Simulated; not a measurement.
# Rb2SiF6 (Fm-3m) as a reference phase

A reference phase for chemical potentials: Rb2SiF6 (Fm-3m).

Calculated with an electronic-structure code; plane-wave PAW DFT, PBEsol; relaxation of a reference phase for chemical potentials; PAW set soft_1.

## (1) The starting structure

It takes space group Fm-3m (No. 225, cubic). The conventional cell has a = 8.353 Å, b = 8.353 Å, c = 8.353 Å, α = 90.00°, β = 90.00°, γ = 90.00°. Nearest to Rb lie 12 F at 2.98 Å. Nearest to Si lie 6 F at 1.70 Å. F has 1 Si at 1.70 Å and 4 Rb at 2.98 Å nearest. Farther neighbours and most contacts between anions are not listed.

## (2) Reference phase

Lattice and positions are set free, within the symmetry that the program keeps.

File pbesol/input.yaml:

```yaml
crystal:
  lattice:
    - [0.0, 4.1766417, 4.1766417]
    - [4.1766417, 0.0, 4.1766417]
    - [4.1766417, 4.1766417, 0.0]
  atoms:
    - { symbol: Rb, position: [0.75, 0.75, 0.75] }
    - { symbol: Rb, position: [0.25, 0.25, 0.25] }
    - { symbol: Si, position: [0.0, 0.0, 0.0] }
    - { symbol: F, position: [0.79622617, 0.20377383, 0.79622617] }
    - { symbol: F, position: [0.20377383, 0.20377383, 0.79622617] }
    - { symbol: F, position: [0.79622617, 0.79622617, 0.20377383] }
    - { symbol: F, position: [0.20377383, 0.79622617, 0.20377383] }
    - { symbol: F, position: [0.20377383, 0.79622617, 0.79622617] }
    - { symbol: F, position: [0.79622617, 0.20377383, 0.20377383] }
basis:
  ecutwfc: 420
  xc_grid: 2
hamiltonian:
  xc: pbesol
  pseudopotentials: { kind: paw, paw: { folder: soft_1 }, xc_functional: pbe }
kpoints:
  mp_grid: { grid: [6, 6, 6] }
scf:
  occupations: { method: fermi_dirac, width: 0.01 }
  max_iter: 150
output:
  forces: true
  stress: true
relax:
  f_tol: 0.01
  max_steps: 60
  cell: {}
checkpoint:
  write: "../pbesol.run"
  compress: false
  write_wavefunctions: false
  write_every: 100000
```

The run is started by

```
$ dft run input.yaml --threads 4 --pin off --max-ram 15073MiB --backend cpu --events-out ev --progress --plain --runs-dir out
```

Numbers of over 12 decimals in the logs are rounded to 6 here.

Log:

```text
[... repeated set-up lines and file paths are left out, and long positions are rounded to six places ...]
Engine: dft, aarch64-unknown-linux-gnu
Pseudopotentials: kind: paw
Pseudopotential: Rb, paw, valence charge 9, recommended cutoff 420 eV (normal), soft_1/Rb.paw
Pseudopotential: Si, paw, valence charge 4, recommended cutoff 420 eV (normal), soft_1/Si.paw
Pseudopotential: F, paw, valence charge 7, recommended cutoff 420 eV (normal), soft_1/F.paw
Functional definition: PBEsol
  exchange = pbesol_x
  correlation = pbesol_c
Crystal: 9 atoms, lattice volume = 145.717 Å³
Basis set: ecut = 420 eV, 2741 PW (Γ), exchange–correlation on 80×80×80 points (8 copies of the dense FFT grid, shifted against one another)
Bands: 41, of which v1, the nominal top of the filled ones, is band 32 counted from 1 (31 counted from 0)
Symmetry: 48 space group operations
Space group: Fm-3m (ITA 225), of the structure as read, at distance tolerance 5.3e-5 Å
k-points: 16 of 216
Non-local potential: Rb, projectors of the file, l = 0: 3, l = 1: 2, l = 2: 2
Non-local potential: Si, projectors of the file, l = 0: 2, l = 1: 2, l = 2: 1
Non-local potential: F, projectors of the file, l = 0: 2, l = 1: 2, l = 2: 1
PAW form: soft (Blöchl's): semilocal exchange-correlation on the pseudo side does not see the compensation charge
PAW frozen core: Rb, regenerated for the run's functional, and the local potential with it (the file was generated under x = pbe(κ = 0.804, μ = 0.219515), c = pbe(β = 0.066725))
PAW frozen core: Si, regenerated for the run's functional, and the local potential with it (the file was generated under x = pbe(κ = 0.804, μ = 0.219515), c = pbe(β = 0.066725))
PAW frozen core: F, regenerated for the run's functional, and the local potential with it (the file was generated under x = pbe(κ = 0.804, μ = 0.219515), c = pbe(β = 0.066725))
PAW one-centre angular grid: Rb, 110 points (default); XC on 64 Gauss nodes
PAW one-centre angular grid: Si, 110 points (default); XC on 64 Gauss nodes
PAW one-centre angular grid: F, 110 points (default); XC on 64 Gauss nodes
Initial density: superposition of atomic densities (chi_scale 0.1, normalization cell, long waves kept (reshape's long-wave potential 0.01 eV rms))
Initial wavefunctions: pseudopotential atomic-orbital guess
Functional: x = pbesol(κ = 0.804, μ = 0.123457), c = pbesol(β = 0.046)
SCF iter   1: F=—  HF=-11875.397231 eV  |F-HF|=—  |Δ(HF+E_count)|=         —  Δρ=8.39e-2  dr2=1.29e1  ethr=3.10e-3  ⟨swp⟩=8.4  Hψ=3346  notcnv=0
preconditioner: auto → Resta (q_TF=auto, 2.379 Å⁻¹)  ε∞=3.3  [insulator: Δε(μ)=5.040 eV  Ē_g=15.651 eV  σ=0.010 eV  W_gap=1.00  n_scr=26 (ndim 8)  ℏωp=23.8 eV  f_vac=0.065  D(μ)=0.00/eV (n_scr^D=0)  ε∞_Penn≈3.3]
SCF iter   2: F=—  HF=-11871.299529 eV  |F-HF|=—  |Δ(HF+E_count)|=    4.10e0  Δρ=3.19e-2  dr2=2.63e0  ethr=3.10e-3  ⟨swp⟩=3.6  Hψ=1491  notcnv=0  defer=52
SCF iter   3: F=—  HF=-11870.341979 eV  |F-HF|=—  |Δ(HF+E_count)|=   9.58e-1  Δρ=1.46e-2  dr2=5.18e-1  ethr=3.10e-3  ⟨swp⟩=3.3  Hψ=1303  notcnv=0  defer=52
SCF iter   4: F=—  HF=-11870.155482 eV  |F-HF|=—  |Δ(HF+E_count)|=   1.86e-1  Δρ=5.76e-3  dr2=5.32e-2  ethr=8.09e-4  ⟨swp⟩=3.7  Hψ=1357  notcnv=0  defer=51
SCF iter   5: F=—  HF=-11870.155642 eV  |F-HF|=—  |Δ(HF+E_count)|=   1.60e-4  Δρ=8.84e-4  dr2=2.04e-3  ethr=8.31e-5  ⟨swp⟩=3.1  Hψ=1455  notcnv=0  defer=51
SCF iter   6: F=—  HF=-11870.157509 eV  |F-HF|=—  |Δ(HF+E_count)|=   1.87e-3  Δρ=2.51e-4  dr2=2.07e-4  ethr=3.19e-6  ⟨swp⟩=3.2  Hψ=1119  notcnv=0  defer=51
SCF iter   7: F=—  HF=-11870.157926 eV  |F-HF|=—  |Δ(HF+E_count)|=   4.17e-4  Δρ=7.16e-5  dr2=1.22e-5  ethr=3.23e-7  ⟨swp⟩=2.9  Hψ=1043  notcnv=0  defer=51
SCF iter   8: F=—  HF=-11870.158032 eV  |F-HF|=—  |Δ(HF+E_count)|=   1.06e-4  Δρ=9.83e-6  dr2=1.21e-7  ethr=1.90e-8  ⟨swp⟩=2.0  Hψ=1084  notcnv=0  defer=51
SCF iter   9: F=-11870.158033 eV  HF=-11870.158033 eV  |F-HF|=1.31e-8  |Δ(HF+E_count)|=   7.02e-7  Δρ=1.80e-6  dr2=5.74e-9  ethr=1.56e-10  ⟨swp⟩=5.0  Hψ=2518  notcnv=0
SCF 1 converged in 9 iterations: F = -11870.158033 eV  dr2 = 5.74e-9
  greatest PAW one-centre occupation: 0.973 electrons in one spin orbital (limit 2), on the Rb atom at site 1 (counted from 0), in its partial waves of l = 0
relax step   1: F+E_penalty+E_count = -11870.15803293 eV  Δ(F+E_penalty+E_count) = +0.000e0 eV  max|allowed force component| = 8.732e-2 eV/Å  Δτ_max = 0.0000 Å  P = +0.820 GPa  Ω = 145.717 Å³  (9 SCF iters, dr2 threshold 1.00e-7 eV, accepted)
[... the SCF cycles and remarks between the steps are left out from here to the last step ...]
relax step   2: F+E_penalty+E_count = -11870.15460804 eV  Δ(F+E_penalty+E_count) = +3.425e-3 eV  max|allowed force component| = 7.930e-2 eV/Å  Δτ_max = 0.0149 Å  P = +0.062 GPa  Ω = 149.944 Å³  energy of the carried Pulay correction = -7.391e-3 eV  (5 SCF iters, dr2 threshold 9.00e-7 eV, accepted)
relax step   3: F+E_penalty+E_count = -11870.15813343 eV  Δ(F+E_penalty+E_count) = -3.525e-3 eV  max|allowed force component| = 3.753e-2 eV/Å  Δτ_max = 0.0059 Å  P = +0.124 GPa  Ω = 148.702 Å³  energy of the carried Pulay correction = -5.242e-3 eV  (5 SCF iters, dr2 threshold 3.93e-7 eV, accepted)
relax step   4: F+E_penalty+E_count = -11870.15841117 eV  Δ(F+E_penalty+E_count) = -2.777e-4 eV  max|allowed force component| = 5.993e-3 eV/Å  Δτ_max = 0.0014 Å  P = +0.027 GPa  Ω = 148.629 Å³  energy of the carried Pulay correction = -5.115e-3 eV  (4 SCF iters, dr2 threshold 8.80e-8 eV, accepted)
relax step   5: F+E_penalty+E_count = -11870.16427588 eV  Δ(F+E_penalty+E_count) = -5.865e-3 eV  max|allowed force component| = 6.651e-3 eV/Å  Δτ_max = 0.0000 Å  P = +0.117 GPa  Ω = 148.629 Å³  stress off target by 1.17e-1 GPa  SCF on the basis re-selected at this cell (its energy is not comparable with the rows above)  (6 SCF iters)
relax step   6: F+E_penalty+E_count = -11870.16350981 eV  Δ(F+E_penalty+E_count) = +7.661e-4 eV  max|allowed force component| = 1.928e-4 eV/Å  Δτ_max = 0.0017 Å  P = +0.015 GPa  Ω = 149.166 Å³  energy of the carried Pulay correction = -9.545e-4 eV  (5 SCF iters, dr2 threshold 3.42e-8 eV, accepted)
iter 1 solved again at ethr=4.72e-7 eV; its pass at ethr=3.10e-3 eV (dr2=3.02e-4 eV) is discarded
SCF iter   1: F=—  HF=-11870.164679 eV  |F-HF|=—  |Δ(HF+E_count)|=         —  Δρ=3.44e-5  dr2=2.59e-7  ethr=4.72e-7  ⟨swp⟩=4.2  Hψ=5290  notcnv=0
eigensolver tolerance schedule: the retry pair's looser diagonalisation over-reported the residual by 1164.49 of it (diagonalisation noise at 0.22 of the residual, at the tolerance the schedule requests for it); [...]
SCF iter   2: F=—  HF=-11870.164738 eV  |F-HF|=—  |Δ(HF+E_count)|=   5.90e-5  Δρ=1.48e-5  dr2=5.52e-8  ethr=4.05e-10  ⟨swp⟩=3.3  Hψ=1396  notcnv=0
SCF iter   3: F=—  HF=-11870.164738 eV  |F-HF|=—  |Δ(HF+E_count)|=   5.01e-8  Δρ=3.82e-6  dr2=4.55e-9  ethr=8.63e-11  ⟨swp⟩=2.1  Hψ=967  notcnv=0
SCF iter   4: F=—  HF=-11870.164738 eV  |F-HF|=—  |Δ(HF+E_count)|=   5.13e-9  Δρ=3.49e-7  dr2=3.49e-10  ethr=7.10e-12  ⟨swp⟩=2.8  Hψ=1164  notcnv=0
SCF iter   5: F=-11870.164738 eV  HF=-11870.164738 eV  |F-HF|=6.55e-11  |Δ(HF+E_count)|=  5.91e-10  Δρ=2.76e-7  dr2=8.15e-11  ethr=1.00e-12  ⟨swp⟩=5.0  Hψ=2466  notcnv=0
SCF 7 converged in 5 iterations: F = -11870.164738 eV  dr2 = 8.15e-11
relax step   7: F+E_penalty+E_count = -11870.16473848 eV  Δ(F+E_penalty+E_count) = -1.229e-3 eV  max|allowed force component| = 3.751e-5 eV/Å  Δτ_max = 0.0000 Å  P = +0.023 GPa  Ω = 149.166 Å³  stress off target by 2.28e-2 GPa  SCF on the basis re-selected at this cell (its energy is not comparable with the rows above)  (5 SCF iters)
basis re-selected at this cell: Δ(F+E_penalty+E_count) = -1.229e-3 eV, ΔP = +0.008 GPa vs the last step (what re-selecting the basis moved, of the pressure what is left beyond the Pulay correction that the steps carried, after the strain that the cell walked [...]
SCF converged after 5 iterations
Free energy (F): -11870.164738 eV
Harris-Foulkes:  -11870.164738 eV  (|F-HF|=6.55e-11)
Internal energy: -11870.164738 eV  (E = F + TS)
E sigma→0 (E₀):  -11870.164738 eV
Fermi energy:    4.402282 eV
--- Per-component energies (eV) ---
  E_band       = -426.204617
  E_kinetic    = 1601.269950
  E_local      = -5452.759399  (includes V_loc(G=0)·N_el)
  E_nonlocal   = 922.110083
  E_hartree    = 1961.345956
  E_xc         = -760.901215
  E_vxc        = -898.178383  (∫ρ·V_xc dr)
  E_paw        = -6834.204753  (= ΣΔE_a)
  E_vpaw       = -521.342553  (= ΣTr[D̂ρ^β])
  E_aug_tail   = 0.004135  (compensation charges beyond the density's cutoff)
  E_ewald      = -3307.563054
  E_core_change = 0.533559  (= ΣΔE_core)
  E_smearing   = -0.000000  (= −TS)
  E_closure    = 0.000000  (closes the sum)
  Σ components = -11870.164738   (vs F -11870.164738, Δ=0.00e0)
--- Forces (eV/Å), atoms counted from 1 ---
  atom   1  Rb     0.00000000     0.00000000     0.00000000
  atom   2  Rb    -0.00000000    -0.00000000    -0.00000000
  atom   3  Si    -0.00000000     0.00000000     0.00000000
  atom   4  F     -0.00000000     0.00003751    -0.00000000
  atom   5  F      0.00000000    -0.00000000    -0.00003751
  atom   6  F     -0.00000000     0.00000000     0.00003751
  atom   7  F      0.00000000    -0.00003751     0.00000000
  atom   8  F      0.00003751    -0.00000000    -0.00000000
  atom   9  F     -0.00003751     0.00000000     0.00000000
  max |Σ_I F_I| component: 4.19e-18 eV/Å
--- Stress (GPa, compression-positive) ---
        0.022770      -0.000000      -0.000000
       -0.000000       0.022770      -0.000000
       -0.000000      -0.000000       0.022770
  P = ⅓ Tr σ = 0.0228 GPa (0.228 kbar)
--- Relaxed structure (5 steps of the walk, 5 accepted, 2 SCFs on fresh bases) ---
  F+E_penalty+E_count = -11870.16473848 eV   max|allowed force component| = 3.751e-5 eV/Å   (the final SCF, on the basis selected at the relaxed cell)
  cell:  # Å, volume = 149.1659 Å³
    - [0, 4.209332, 4.209332]
    - [4.209332, 0, 4.209332]
    - [4.209332, 4.209332, 0]
  atoms:
    - { symbol: Rb, position: [0.75, 0.75, 0.75] }
    - { symbol: Rb, position: [0.25, 0.25, 0.25] }
    - { symbol: Si, position: [0, 0, 0] }
    - { symbol: F, position: [0.797331, 0.202669, 0.797331] }
    - { symbol: F, position: [0.202669, 0.202669, 0.797331] }
    - { symbol: F, position: [0.797331, 0.797331, 0.202669] }
    - { symbol: F, position: [0.202669, 0.797331, 0.202669] }
    - { symbol: F, position: [0.202669, 0.797331, 0.797331] }
    - { symbol: F, position: [0.797331, 0.202669, 0.202669] }
```

Wall time 12 s (4 threads of Arm Neoverse V1, shared host); peak memory 0.49 GiB.

The steps of the relaxation:

| step | energy less that of the first step (eV) | largest force component (eV/Å) | pressure (GPa) | volume (Å³) |
| --- | --- | --- | --- | --- |
| 1 | 0.0000 | 0.0873 | 0.82 | 145.72 |
| 2 | 0.0034 | 0.0793 | 0.06 | 149.94 |
| 3 | -0.0001 | 0.0375 | 0.12 | 148.70 |
| 4 | -0.0004 | 0.0060 | 0.03 | 148.63 |
| 5 | -0.0062 | 0.0067 | 0.12 | 148.63 |
| 6 | -0.0055 | 0.0002 | 0.02 | 149.17 |
| 7* | -0.0067 | 0.0000 | 0.02 | 149.17 |

Relaxation steps marked * repeat the geometry before them on a plane-wave basis chosen anew for their cell, so energy and pressure can jump there. The log counts 2 steps on a newly chosen plane-wave basis, not all of them marked here; energy and pressure can jump at such steps.

Forces are held to the 48 operations that the run works with; a distortion that breaks them can't arise in this run.

| conventional cell, symmetrised | before | after | change |
| --- | --- | --- | --- |
| a (Å) | 8.353 | 8.419 | +0.8 % |
| b (Å) | 8.353 | 8.419 | +0.8 % |
| c (Å) | 8.353 | 8.419 | +0.8 % |
| volume (Å³/atom) | 16.19 | 16.57 | +2.4 % |

Final coordinates:

```
Rb Si F
1.0
     0.00000    4.20933    4.20933
     4.20933    0.00000    4.20933
     4.20933    4.20933    0.00000
Rb Si F
2 1 6
Direct
  0.75000 0.75000 0.75000
  0.25000 0.25000 0.25000
  0.00000 0.00000 0.00000
  0.79733 0.20267 0.79733
  0.20267 0.20267 0.79733
  0.79733 0.79733 0.20267
  0.20267 0.79733 0.20267
  0.20267 0.79733 0.79733
  0.79733 0.20267 0.20267
```

Numbers from this step:

```yaml
energy_per_atom_on_the_program_s_zero: -1318.9072 eV
```

The relaxation ends with a largest force component of 3.8e-5 eV/Å and a pressure of 0.02 GPa.

## (3) Results

- formation energy from Rb (bcc), Si (diamond) and F (F2 molecule): -3.195 eV/atom
- volume per atom, start and end: 16.19 and 16.57 Å³
- cell vectors at the end, lengths: 5.953, 5.953, 5.953 Å

What this shows: The cell grew by 2.4 % in volume. From the first step to the last the energy fell by 0.007 eV, across changes of basis, and the largest move was 0.009 Å (F5 and 5 other atoms alike). The energy per atom is on the program's own zero and has a meaning only in differences between runs alike.

[Logs are printed without paths, hosts, clocks, repeated set-up lines and the standing remarks that a program may print on its own settings, such as how far it seeks lower states.]

[Elemental Th, Pa, Ac and Ra were run at their measured lattice, without relaxation.]

[Hosts, paths, dates, database ids (printed as entryN), source tags and the programs' standing remarks are cut or masked in the printed files.]
